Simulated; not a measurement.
# AlN (P6_3mc): Ba_Al, q = +1

Wanted: the geometry of Ba_Al at charge +1 in AlN (P6_3mc), and the states that it brings. We take a cell of 72 host atoms with 1 Al taken out and 1 Ba put in.

Program: an electronic-structure code. Level of theory: plane-wave PAW DFT, r2SCAN; relaxation and single points of a defect supercell at fixed charge in a uniform background. Results are calculated unless marked as measured.

### Step 1. The starting structure

The cell holds 72 atoms: 35 Al, 36 N and 1 Ba. Its edges and angles: a = 9.320 Å, b = 9.320 Å, c = 9.956 Å, α = 90.0°, β = 90.0°, γ = 120.0°. It derives from AlN (space group P6_3mc). Nearest the centre at fractional (0.444, 0.556, 0.500): Ba34 at 0.00 Å, N11 at 1.89 Å, N43 at 1.89 Å, N35 at 1.89 Å, N40 at 1.90 Å, Al9 at 3.07 Å, Al13 at 3.07 Å, Al41 at 3.07 Å. The cell carries charge +1.

Structure file:

```xyz
72
Lattice="9.3196 0.0000 0.0000 -4.6598 8.0710 0.0000 0.0000 0.0000 9.9565" Properties=species:S:1:pos:R:3 pbc="T T T"
Al    1.5533    0.8968    2.4852
Al    0.0000    1.7936    4.9743
N     1.5533    0.8968    4.3848
N     0.0000    1.7936    1.8957
Al    1.5533    0.8968    7.4634
Al    0.0000    1.7936    9.9525
N     1.5533    0.8968    9.3631
N     0.0000    1.7936    6.8739
Al    0.0000    3.5871    2.4852
Al   -1.5533    4.4839    4.9743
N     0.0000    3.5871    4.3848
N    -1.5533    4.4839    1.8957
Al    0.0000    3.5871    7.4634
Al   -1.5533    4.4839    9.9525
N     0.0000    3.5871    9.3631
N    -1.5533    4.4839    6.8739
Al   -1.5533    6.2774    2.4852
Al   -3.1065    7.1742    4.9743
N    -1.5533    6.2774    4.3848
N    -3.1065    7.1742    1.8957
Al   -1.5533    6.2774    7.4634
Al   -3.1065    7.1742    9.9525
N    -1.5533    6.2774    9.3631
N    -3.1065    7.1742    6.8739
Al    4.6598    0.8968    2.4852
Al    3.1065    1.7936    4.9743
N     4.6598    0.8968    4.3848
N     3.1065    1.7936    1.8957
Al    4.6598    0.8968    7.4634
Al    3.1065    1.7936    9.9525
N     4.6598    0.8968    9.3631
N     3.1065    1.7936    6.8739
Al    3.1065    3.5871    2.4852
Ba    1.5533    4.4839    4.9743
N     3.1065    3.5871    4.3848
N     1.5533    4.4839    1.8957
Al    3.1065    3.5871    7.4634
Al    1.5533    4.4839    9.9525
N     3.1065    3.5871    9.3631
N     1.5533    4.4839    6.8739
Al    1.5533    6.2774    2.4852
Al    0.0000    7.1742    4.9743
N     1.5533    6.2774    4.3848
N     0.0000    7.1742    1.8957
Al    1.5533    6.2774    7.4634
Al    0.0000    7.1742    9.9525
N     1.5533    6.2774    9.3631
N     0.0000    7.1742    6.8739
Al    7.7663    0.8968    2.4852
Al    6.2130    1.7936    4.9743
N     7.7663    0.8968    4.3848
N     6.2130    1.7936    1.8957
Al    7.7663    0.8968    7.4634
Al    6.2130    1.7936    9.9525
N     7.7663    0.8968    9.3631
N     6.2130    1.7936    6.8739
Al    6.2130    3.5871    2.4852
Al    4.6598    4.4839    4.9743
N     6.2130    3.5871    4.3848
N     4.6598    4.4839    1.8957
Al    6.2130    3.5871    7.4634
Al    4.6598    4.4839    9.9525
N     6.2130    3.5871    9.3631
N     4.6598    4.4839    6.8739
Al    4.6598    6.2774    2.4852
Al    3.1065    7.1742    4.9743
N     4.6598    6.2774    4.3848
N     3.1065    7.1742    1.8957
Al    4.6598    6.2774    7.4634
Al    3.1065    7.1742    9.9525
N     4.6598    6.2774    9.3631
N     3.1065    7.1742    6.8739
```

Screening for the image-charge correction: ε∞ = (4.49, 4.49, 4.72), ε0 = (8.15, 8.15, 9.65), computed on the host (DFPT, PBEsol, on the r2SCAN cell), and a cell off the functional's own equilibrium shifts the ionic part.

The cell's shortest repeat is 9.3 Å.

The run is spin-polarised, with the moment locked to 2 μB.

### Step 2. Geometry, r2SCAN

Each atom starts 0.05 Å or so off its site in a random direction: a symmetric start keeps its symmetry, and would miss off-centre moves and Jahn–Teller distortions. Forces are taken at one point at (¼, ¼, ¼). The cell holds 1 electron fewer than the neutral one, with a uniform background that keeps it neutral on the whole. The moment is locked at 2 μB to get this spin state; other moments, where tried, are runs of their own.

qp1_M2.relax/input.yaml

```yaml
crystal:
  lattice:
    - [9.31956554, 9.0e-08, 0.0]
    - [-4.65978284, 8.07098046, 0.0]
    - [0.0, 0.0, 9.95647772]
  atoms:
    - { symbol: Al, position: [0.22222222, 0.11111111, 0.24960167] }
    - { symbol: Al, position: [0.11111111, 0.22222222, 0.49960167] }
    - { symbol: "N", position: [0.22222222, 0.11111111, 0.44039833] }
    - { symbol: "N", position: [0.11111111, 0.22222222, 0.19039833] }
    - { symbol: Al, position: [0.22222222, 0.11111111, 0.74960167] }
    - { symbol: Al, position: [0.11111111, 0.22222222, 0.99960167] }
    - { symbol: "N", position: [0.22222222, 0.11111111, 0.94039833] }
    - { symbol: "N", position: [0.11111111, 0.22222222, 0.69039833] }
    - { symbol: Al, position: [0.22222222, 0.44444444, 0.24960167] }
    - { symbol: Al, position: [0.11111111, 0.55555556, 0.49960167] }
    - { symbol: "N", position: [0.22222222, 0.44444444, 0.44039833] }
    - { symbol: "N", position: [0.11111111, 0.55555556, 0.19039833] }
    - { symbol: Al, position: [0.22222222, 0.44444444, 0.74960167] }
    - { symbol: Al, position: [0.11111111, 0.55555556, 0.99960167] }
    - { symbol: "N", position: [0.22222222, 0.44444444, 0.94039833] }
    - { symbol: "N", position: [0.11111111, 0.55555556, 0.69039833] }
    - { symbol: Al, position: [0.22222222, 0.77777778, 0.24960167] }
    - { symbol: Al, position: [0.11111111, 0.88888889, 0.49960167] }
    - { symbol: "N", position: [0.22222222, 0.77777778, 0.44039833] }
    - { symbol: "N", position: [0.11111111, 0.88888889, 0.19039833] }
    - { symbol: Al, position: [0.22222222, 0.77777778, 0.74960167] }
    - { symbol: Al, position: [0.11111111, 0.88888889, 0.99960167] }
    - { symbol: "N", position: [0.22222222, 0.77777778, 0.94039833] }
    - { symbol: "N", position: [0.11111111, 0.88888889, 0.69039833] }
    - { symbol: Al, position: [0.55555556, 0.11111111, 0.24960167] }
    - { symbol: Al, position: [0.44444444, 0.22222222, 0.49960167] }
    - { symbol: "N", position: [0.55555556, 0.11111111, 0.44039833] }
    - { symbol: "N", position: [0.44444444, 0.22222222, 0.19039833] }
    - { symbol: Al, position: [0.55555556, 0.11111111, 0.74960167] }
    - { symbol: Al, position: [0.44444444, 0.22222222, 0.99960167] }
    - { symbol: "N", position: [0.55555556, 0.11111111, 0.94039833] }
    - { symbol: "N", position: [0.44444444, 0.22222222, 0.69039833] }
    - { symbol: Al, position: [0.55555556, 0.44444444, 0.24960167] }
    - { symbol: Ba, position: [0.44444444, 0.55555556, 0.49960167] }
    - { symbol: "N", position: [0.55555556, 0.44444444, 0.44039833] }
    - { symbol: "N", position: [0.44444444, 0.55555556, 0.19039833] }
    - { symbol: Al, position: [0.55555556, 0.44444444, 0.74960167] }
    - { symbol: Al, position: [0.44444444, 0.55555556, 0.99960167] }
    - { symbol: "N", position: [0.55555556, 0.44444444, 0.94039833] }
    - { symbol: "N", position: [0.44444444, 0.55555556, 0.69039833] }
    - { symbol: Al, position: [0.55555556, 0.77777778, 0.24960167] }
    - { symbol: Al, position: [0.44444444, 0.88888889, 0.49960167] }
    - { symbol: "N", position: [0.55555556, 0.77777778, 0.44039833] }
    - { symbol: "N", position: [0.44444444, 0.88888889, 0.19039833] }
    - { symbol: Al, position: [0.55555556, 0.77777778, 0.74960167] }
    - { symbol: Al, position: [0.44444444, 0.88888889, 0.99960167] }
    - { symbol: "N", position: [0.55555556, 0.77777778, 0.94039833] }
    - { symbol: "N", position: [0.44444444, 0.88888889, 0.69039833] }
    - { symbol: Al, position: [0.88888889, 0.11111111, 0.24960167] }
    - { symbol: Al, position: [0.77777778, 0.22222222, 0.49960167] }
    - { symbol: "N", position: [0.88888889, 0.11111111, 0.44039833] }
    - { symbol: "N", position: [0.77777778, 0.22222222, 0.19039833] }
    - { symbol: Al, position: [0.88888889, 0.11111111, 0.74960167] }
    - { symbol: Al, position: [0.77777778, 0.22222222, 0.99960167] }
    - { symbol: "N", position: [0.88888889, 0.11111111, 0.94039833] }
    - { symbol: "N", position: [0.77777778, 0.22222222, 0.69039833] }
    - { symbol: Al, position: [0.88888889, 0.44444444, 0.24960167] }
    - { symbol: Al, position: [0.77777778, 0.55555556, 0.49960167] }
    - { symbol: "N", position: [0.88888889, 0.44444444, 0.44039833] }
    - { symbol: "N", position: [0.77777778, 0.55555556, 0.19039833] }
    - { symbol: Al, position: [0.88888889, 0.44444444, 0.74960167] }
    - { symbol: Al, position: [0.77777778, 0.55555556, 0.99960167] }
    - { symbol: "N", position: [0.88888889, 0.44444444, 0.94039833] }
    - { symbol: "N", position: [0.77777778, 0.55555556, 0.69039833] }
    - { symbol: Al, position: [0.88888889, 0.77777778, 0.24960167] }
    - { symbol: Al, position: [0.77777778, 0.88888889, 0.49960167] }
    - { symbol: "N", position: [0.88888889, 0.77777778, 0.44039833] }
    - { symbol: "N", position: [0.77777778, 0.88888889, 0.19039833] }
    - { symbol: Al, position: [0.88888889, 0.77777778, 0.74960167] }
    - { symbol: Al, position: [0.77777778, 0.88888889, 0.99960167] }
    - { symbol: "N", position: [0.88888889, 0.77777778, 0.94039833] }
    - { symbol: "N", position: [0.77777778, 0.88888889, 0.69039833] }
  host:
    repeats: [3, 3, 2]
    atoms:
      - { symbol: Al, position: [0.66666667, 0.33333333, 0.49920333] }
      - { symbol: Al, position: [0.33333333, 0.66666667, 0.99920333] }
      - { symbol: "N", position: [0.66666667, 0.33333333, 0.88079667] }
      - { symbol: "N", position: [0.33333333, 0.66666667, 0.38079667] }
total_charge: 1
basis:
  ecutwfc: 500
  xc_grid: 2
hamiltonian:
  xc: r2scan
  pseudopotentials: { kind: paw, paw: { folder: soft_1 } }
kpoints:
  mp_grid: { grid: [1, 1, 1], shift: [0.25, 0.25, 0.25] }
magnetization:
  spin_polarized: true
  initial_magnetization: 2
  spin_locking: { lock_magnetization: hard }
scf:
  occupations: { method: fixed }
  max_iter: 100
output:
  forces: true
  charged_corrections:
    epsilon: [4.49, 4.49, 4.72]
    static_epsilon: [8.15, 8.15, 9.65]
    defect_position: [0.444444, 0.555556, 0.499602]
relax:
  f_tol: 0.02
  max_steps: 80
  random_displacement: { amplitude: 0.05, seed: 4045 }
checkpoint:
  write: "../qp1_M2.relax.run"
  compress: false
  write_wavefunctions: true
  write_every: 100000
```

Started as:

```console
$ dft run input.yaml --threads 4 --pin off --max-ram 7536MiB --backend cpu --events-out ev --progress --plain --runs-dir out
```

Numbers of over 12 decimals in the logs are rounded to 6 here.

What it wrote:

```text
[... repeated set-up lines and file paths are left out, and long positions are rounded to six places ...]
Warning: This run holds its total moment fixed (magnetization.spin_locking.lock_magnetization: hard) and mixes its density by anderson or broyden (scf.mixing.algorithm, typed or taken by auto). [...]
Engine: dft, aarch64-unknown-linux-gnu
Pseudopotentials: kind: paw
Pseudopotential: Al, paw, valence charge 3, recommended cutoff 500 eV (meta_gga), soft_1/Al.paw
Pseudopotential: N, paw, valence charge 5, recommended cutoff 500 eV (meta_gga), soft_1/N.paw
Pseudopotential: Ba, paw, valence charge 10, recommended cutoff 500 eV (meta_gga), soft_1/Ba.paw
Functional definition: r2SCAN
  parameter k0 = 0.174
  parameter k1 = 0.065
  parameter a1 = 4.9479
  exchange = r2scan_x(k0 = k0, k1 = k1, a1 = a1)
  correlation = r2scan_c
Crystal: 72 atoms, lattice volume = 748.907 Å³
Basis set: ecut = 500 eV, 18913 PW (Γ), exchange–correlation on 144×144×150 points (8 copies of the dense FFT grid, shifted against one another)
Bands: 220, of which v1, the nominal top of the filled ones, is band 147 counted from 1 (146 counted from 0)
Symmetry: 1 space group operations
k-points: 1
Non-local potential: Al, projectors of the file, l = 0: 2, l = 1: 2, l = 2: 1
Non-local potential: N, projectors of the file, l = 0: 2, l = 1: 2, l = 2: 1
Non-local potential: Ba, projectors of the file, l = 0: 3, l = 1: 2, l = 2: 2, l = 3: 2
PAW form: soft (Blöchl's): semilocal exchange-correlation on the pseudo side does not see the compensation charge
PAW frozen core: Al, regenerated for the run's functional (the file was generated under x = pbe(κ = 0.804, μ = 0.219515), c = pbe(β = 0.066725))
PAW frozen core: N, regenerated for the run's functional (the file was generated under x = pbe(κ = 0.804, μ = 0.219515), c = pbe(β = 0.066725))
PAW frozen core: Ba, regenerated for the run's functional (the file was generated under x = pbe(κ = 0.804, μ = 0.219515), c = pbe(β = 0.066725))
PAW one-centre angular grid: Al, 302 points (default); XC on 160 Gauss nodes
PAW one-centre angular grid: N, 302 points (default); XC on 160 Gauss nodes
PAW one-centre angular grid: Ba, 302 points (default); XC on 160 Gauss nodes
Initial density: superposition of atomic densities (chi_scale 0.1, normalization cell, long waves kept (reshape's long-wave potential 0.25 eV rms))
Starting moments: Σ|m| = 2 μB on 72 of 72 sites
Initial wavefunctions: pseudopotential atomic-orbital guess
Functional: x = r2scan, c = r2scan; τ floored in thin density (d = 2e-4 eV/Å³)
SCF iter   1: F=—  HF=-38886.078535 eV  |F-HF|=—  |Δ(HF+E_count)|=         —  Δρ=7.05e-2 (↑7.05e-2 ↓6.84e-2)  dr2=2.12e2  dr2_τ=5.09e0  dr2_m=8.04e-2  M=2.000 μB ∫|m|=2.006 μB  β_m=1.20  ethr=3.10e-3  ⟨swp⟩=6.0  Hψ=1519  notcnv=0  defer=137
preconditioner: auto → Resta (q_TF=auto, 2.335 Å⁻¹)  ε∞=3.4  [insulator: Δε(μ)=0.020 eV  Ē_g=15.058 eV  n_scr=156 (ndim 8)  ℏωp=23.2 eV  f_vac=0.000  ε∞_Penn≈3.4]
spin=Collinear: Resta preconditioning applied to the charge; magnetization (m = ρ↑ − ρ↓) channel mixes plain (no charge-response kernel on spin).
SCF iter   2: F=—  HF=-38845.619446 eV  |F-HF|=—  |Δ(HF+E_count)|=    4.05e1  Δρ=3.80e-2 (↑3.70e-2 ↓3.80e-2)  dr2=5.30e1  dr2_τ=4.85e-1  dr2_m=5.53e-1  M=2.000 μB ∫|m|=2.497 μB  β_m=1.20  ethr=3.10e-3  ⟨swp⟩=4.0  Hψ=769  notcnv=0  defer=141  κ⁻¹=1.0e0(r=1)
SCF iter   3: F=—  HF=-38839.236345 eV  |F-HF|=—  |Δ(HF+E_count)|=    6.38e0  Δρ=1.94e-2 (↑1.94e-2 ↓1.91e-2)  dr2=8.06e0  dr2_τ=1.12e-1  dr2_m=2.23e-1  M=2.000 μB ∫|m|=2.357 μB  β_m=1.20  ethr=3.10e-3  ⟨swp⟩=3.0  Hψ=764  notcnv=0  defer=141  κ⁻¹=1.3e-1(r=2)
SCF iter   4: F=—  HF=-38840.240729 eV  |F-HF|=—  |Δ(HF+E_count)|=    1.00e0  Δρ=1.31e-2 (↑1.31e-2 ↓1.29e-2)  dr2=2.68e0  dr2_τ=3.82e-2  dr2_m=7.03e-3  M=2.000 μB ∫|m|=2.236 μB  β_m=1.20  ethr=2.74e-3  ⟨swp⟩=3.5  Hψ=681  notcnv=0  defer=141  κ⁻¹=1.0e-2(r=3)
SCF iter   5: F=—  HF=-38840.450262 eV  |F-HF|=—  |Δ(HF+E_count)|=   2.10e-1  Δρ=5.78e-3 (↑5.67e-3 ↓5.78e-3)  dr2=4.89e-1  dr2_τ=8.86e-3  dr2_m=4.66e-3  M=2.000 μB ∫|m|=2.180 μB  β_m=1.20  ethr=9.13e-4  ⟨swp⟩=2.0  Hψ=533  notcnv=0  defer=141  κ⁻¹=3.9e-3(r=4)
SCF iter   6: F=—  HF=-38840.508984 eV  |F-HF|=—  |Δ(HF+E_count)|=   5.87e-2  Δρ=1.36e-3 (↑1.21e-3 ↓1.36e-3)  dr2=3.22e-2  dr2_τ=6.95e-4  dr2_m=3.11e-3  M=2.000 μB ∫|m|=2.168 μB  β_m=1.20  ethr=1.66e-4  ⟨swp⟩=2.5  Hψ=533  notcnv=0  defer=142  κ⁻¹=2.9e-4(r=5)
SCF iter   7: F=—  HF=-38840.515509 eV  |F-HF|=—  |Δ(HF+E_count)|=   6.53e-3  Δρ=7.06e-4 (↑6.92e-4 ↓7.06e-4)  dr2=1.03e-2  dr2_τ=1.55e-4  dr2_m=6.01e-5  M=2.000 μB ∫|m|=2.169 μB  β_m=1.20  ethr=1.10e-5  ⟨swp⟩=3.0  Hψ=605  notcnv=0  defer=142  κ⁻¹=6.1e-5(r=6)
SCF iter   8: F=—  HF=-38840.516709 eV  |F-HF|=—  |Δ(HF+E_count)|=   1.20e-3  Δρ=3.68e-4 (↑3.04e-4 ↓3.68e-4)  dr2=1.69e-3  dr2_τ=3.96e-5  dr2_m=1.18e-4  M=2.000 μB ∫|m|=2.174 μB  β_m=1.20  ethr=3.50e-6  ⟨swp⟩=2.5  Hψ=603  notcnv=0  defer=142  κ⁻¹=6.2e-6(r=7)
SCF iter   9: F=—  HF=-38840.516583 eV  |F-HF|=—  |Δ(HF+E_count)|=   1.26e-4  Δρ=1.82e-4 (↑1.72e-4 ↓1.82e-4)  dr2=5.52e-4  dr2_τ=8.47e-6  dr2_m=4.42e-6  M=2.000 μB ∫|m|=2.171 μB  β_m=1.20  ethr=5.73e-7  ⟨swp⟩=2.0  Hψ=744  notcnv=0  defer=142  κ⁻¹=3.1e-6(r=8)
[...]
relax step  10: F+E_penalty+E_count = -38850.74992035 eV  Δ(F+E_penalty+E_count) = -1.405e-3 eV  max|allowed force component| = 1.487e-2 eV/Å  Δτ_max = 0.0125 Å  (11 SCF iters, accepted)
NSCF: frozen V_eff on 1 k-points
the band table was solved once a step of the walk had ended and its energy, with any forces and stress, was formed, with the checks that follow a solve (2404 applications of the Hamiltonian). They found nothing against the state; [...]
iter 1 solved again at ethr=9.06e-12 eV; its pass at ethr=3.10e-3 eV (dr2=2.66e-8 eV) is discarded
SCF iter   1: F=—  HF=-38850.749920 eV  |F-HF|=—  |Δ(HF+E_count)|=         —  Δρ=1.39e-6 (↑1.04e-6 ↓1.39e-6)  dr2=2.66e-8  dr2_τ=5.90e-10  dr2_m=1.74e-9  M=2.000 μB ∫|m|=2.225 μB  β_m=1.20  ethr=9.06e-12  ⟨swp⟩=1.0  Hψ=1220  notcnv=0
SCF iter   2: F=-38850.749920 eV  HF=-38850.749920 eV  |F-HF|=2.69e-10  |Δ(HF+E_count)|=   7.80e-9  Δρ=9.86e-7 (↑7.92e-7 ↓9.86e-7)  dr2=1.75e-8  dr2_τ=1.64e-10  dr2_m=2.75e-10  M=2.000 μB ∫|m|=2.225 μB  ethr=9.05e-12  ⟨swp⟩=3.0  Hψ=959  notcnv=0
SCF 11 converged in 2 iterations: F = -38850.749920 eV  dr2 = 1.75e-8
NSCF: frozen V_eff on 1 k-points
the band table was solved once a step of the walk had ended and its energy, with any forces and stress, was formed, with the checks that follow a solve (1570 applications of the Hamiltonian). They found nothing against the state; [...]
SCF converged after 2 iterations
Stability not checked: this state was not tested for a lower state beside it, because the mixer in use, unlike msr1, does not test its closes by its own steps (another_mixer; see scf.mixing.algorithm and scf.lower_state_search)
Magnetization: 2.0000 μB (148.0000 up, 146.0000 down)
Absolute magnetization: 2.2276 μB (∫|ρ↑−ρ↓|, with the PAW one-centre terms)
Spin contamination: 0.0135 ħ² per cell (⟨S²⟩ above its minimum at these occupations)
Per-site moments (μB) at R_I (Å): [(2.7691724999377732e-5, 0.771064), (-0.000506082, 0.762259), (0.00360778, 0.771349), [... 69 left out ...]
Free energy (F): -38850.749920 eV
Harris-Foulkes:  -38850.749920 eV  (|F-HF|=2.69e-10)
Internal energy: -38850.749920 eV  (E = F + TS)
E sigma→0 (E₀):  -38850.749920 eV
Fermi energy:    7.846483 (↑ 7.815522, ↓ 7.846483) eV
--- Per-component energies (eV) ---
  E_band       = 458.207459
  E_kinetic    = 5827.549616
  E_local      = -7693.656919  (includes V_loc(G=0)·N_el)
  E_nonlocal   = 1660.927071
  E_hartree    = 2854.339014
  E_xc         = -3613.591175
  E_vxc        = -4348.685102  (∫ρ·V_xc dr)
  E_paw        = -26532.141229  (= ΣΔE_a)
  E_vpaw       = -928.045656  (= ΣTr[D̂ρ^β])
  E_aug_tail   = 0.000304  (compensation charges beyond the density's cutoff)
  E_vtau       = 231.440241  (kinetic-family band-sum trace: ∫τ·v_τ [+ j·A + Jᵃ·Aᵃ] dr)
  E_ewald      = -11351.078905
  E_core_change = -3.097697  (= ΣΔE_core)
  E_smearing   = -0.000000  (= −TS)
  E_closure    = 0.000000  (closes the sum)
  E_deformation_potential = 17.846376  (in the stress; not in F)
  Σ components = -38850.749920   (vs F -38850.749920, Δ=0.00e0)
--- Forces (eV/Å), atoms counted from 1 ---
  atom   1  Al    -0.00279989    -0.00237098    -0.00218795
  atom   2  Al     0.00044620    -0.01054858     0.00275945
  [... 6 atoms left out ...]
  atom   9  Al     0.00192678     0.00180907    -0.01508380
  [... 1 atom left out ...]
  atom  11  N      0.01368899     0.00936562     0.00639523
  [... 1 atom left out ...]
  atom  13  Al     0.00577027     0.00324132    -0.00866478
  [... 20 atoms left out ...]
  atom  34  Ba    -0.00630581    -0.00659065     0.00399163
  atom  35  N     -0.01296682     0.00603246     0.00392714
  [... 1 atom left out ...]
  atom  37  Al    -0.00453291     0.00167841    -0.00219062
  [... 2 atoms left out ...]
  atom  40  N     -0.00084261     0.00124571    -0.00094506
  atom  41  Al    -0.00123024     0.00165993    -0.00596012
  [... 1 atom left out ...]
  atom  43  N      0.00097746    -0.00792718    -0.00049841
  [... 1 atom left out ...]
  atom  45  Al    -0.00070637    -0.00752383    -0.01242628
  [... 27 atoms left out ...]
  max |Σ_I F_I| component: 1.65e-2 eV/Å
--- Charged-cell corrections in eV (Makov–Payne, q = +1.000 e, ε = [8.150, 8.150, 9.650]) ---
  F (periodic)     = -38850.749920  (uncorrected; the corrections below are reported, never added to it)
  E_corr1          = +0.262777  (monopole, q²α_M/2ε̄L, of the cell on which ε is isotropic)
  F Makov-Payne    = -38850.487143  (F + E_corr1; no measured alignment; for a localised charge, not one spread in a band: unchecked)
  no potential alignment in this run, which stands beside a crystal: run the host's input off dft write-host-input, and read the two finished runs by dft place-levels (neither reads a slab, a wire or a sheet, whose cell leaves a vacuum)
--- Band table (eV) ---
  k-point 0 ↑: bands = ["-18.5336", "-8.7437", "-8.3844", "-8.1869", [... 212 left out ...] "18.1777", "18.2361", "18.2944", "18.4415"]
  k-point 0 ↓: bands = ["-18.3988", "-8.4407", "-8.1678", "-8.0932", [... 212 left out ...] "18.2140", "18.2742", "18.3343", "18.4723"]
--- Relaxed structure (10 steps of the walk, 8 accepted, 0 SCFs on fresh bases) ---
  F+E_penalty+E_count = -38850.74992035 eV   max|allowed force component| = 1.487e-2 eV/Å
  atoms:
    - { symbol: Al, position: [0.223516, 0.110990, 0.248084] }
    - { symbol: Al, position: [0.104655, 0.212524, 0.500340] }
    [... 6 atoms left out ...]
    - { symbol: Al, position: [0.216098, 0.441316, 0.230055] }
    [... 1 atom left out ...]
    - { symbol: N, position: [0.167577, 0.417664, 0.418737] }
    [... 1 atom left out ...]
    - { symbol: Al, position: [0.217405, 0.441169, 0.765787] }
    [... 20 atoms left out ...]
    - { symbol: Ba, position: [0.438367, 0.564121, 0.506351] }
    - { symbol: N, position: [0.575811, 0.426117, 0.425161] }
    [... 1 atom left out ...]
    - { symbol: Al, position: [0.560501, 0.441320, 0.763469] }
    [... 2 atoms left out ...]
    - { symbol: N, position: [0.446340, 0.555390, 0.748643] }
    - { symbol: Al, position: [0.560526, 0.785772, 0.229920] }
    [... 1 atom left out ...]
    - { symbol: N, position: [0.584291, 0.834418, 0.418618] }
    [... 1 atom left out ...]
    - { symbol: Al, position: [0.560643, 0.784412, 0.765808] }
    [... 27 atoms left out ...]
```

Elapsed: 5.7 min, on 4 threads of Arm Neoverse V1, shared host; peak memory 2.7 GiB; 22 min of CPU time.

[end of part 1 of 2]

[Logs are printed without paths, hosts, clocks, repeated set-up lines and the standing remarks that a program may print on its own settings, such as how far it seeks lower states.]

[Hosts, paths, dates, database ids (printed as entryN), source tags and the programs' standing remarks are cut or masked in the printed files.]

[A defect's name tells the site on which it was built; relaxed atoms can leave that site.]

[For some hosts the program warned that the k-mesh of the response run may be too coarse for force constants and the static dielectric constant; such warnings are not shown here.]
